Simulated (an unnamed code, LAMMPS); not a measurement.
# Settings and their price: glassy 29TiO2-71Al2O3 (mol %) (137 atoms)

Density of this cell: 3.38 g/cm³. The cell holds 137 atoms: 9 Ti, 44 Al and 84 O. Cell: a = 11.331 Å, b = 11.331 Å, c = 11.331 Å, α = 90.0°, β = 90.0°, γ = 90.0°. 137 atoms (9 Ti, 44 Al, 84 O) placed at random at 3.12 g/cm³, melted at 4000 K for 10 ps at fixed volume with the Morse and Coulomb pair potential with partial charges (Pedone, Malavasi, Menziani, Cormack and Segre, J. Phys. Chem. B 110, 11780 (2006)). Quenched from 4000 K to 300 K at 100 K/ps and fixed volume, held 10 ps at zero pressure.

Geometry: as in the input.

Reference run: Kohn-Sham DFT, PBE, PAW (set soft_2), plane waves (unnamed code), cutoff 420 eV, Γ point, fixed occupations.

```
r.m.s. force component                           : 1.056 eV/Å
pressure                                         : 10.85 GPa
gap (highest filled to lowest empty level) : 2.22 eV
SCF cycles                                       : 11
time                                             : 46 s on 8 threads of Arm Neoverse N1, shared host
```

Variants, in no order:
A. functional LDA
B. cutoff 500 eV
C. k-mesh 2×2×2
D. functional BLYP
E. cutoff 350 eV

Q: Order the variants from the smallest to the largest r.m.s. change of the forces.

B, C, E, D, A.

```csv
variant,"Δ force, r.m.s. (meV/Å)",share of r.m.s. force (%)
B. cutoff 500 eV,0.746,0.0706
C. k-mesh 2×2×2,3.87,0.367
E. cutoff 350 eV,11.9,1.12
D. functional BLYP,69.4,6.58
A. functional LDA,118,11.2
```

[Logs are printed without paths, hosts, clocks, repeated set-up lines and the standing remarks that a program may print on its own settings, such as how far it seeks lower states.]

[Hosts, paths, dates, database ids (printed as entryN), source tags and the programs' standing remarks are cut or masked in the printed files.]
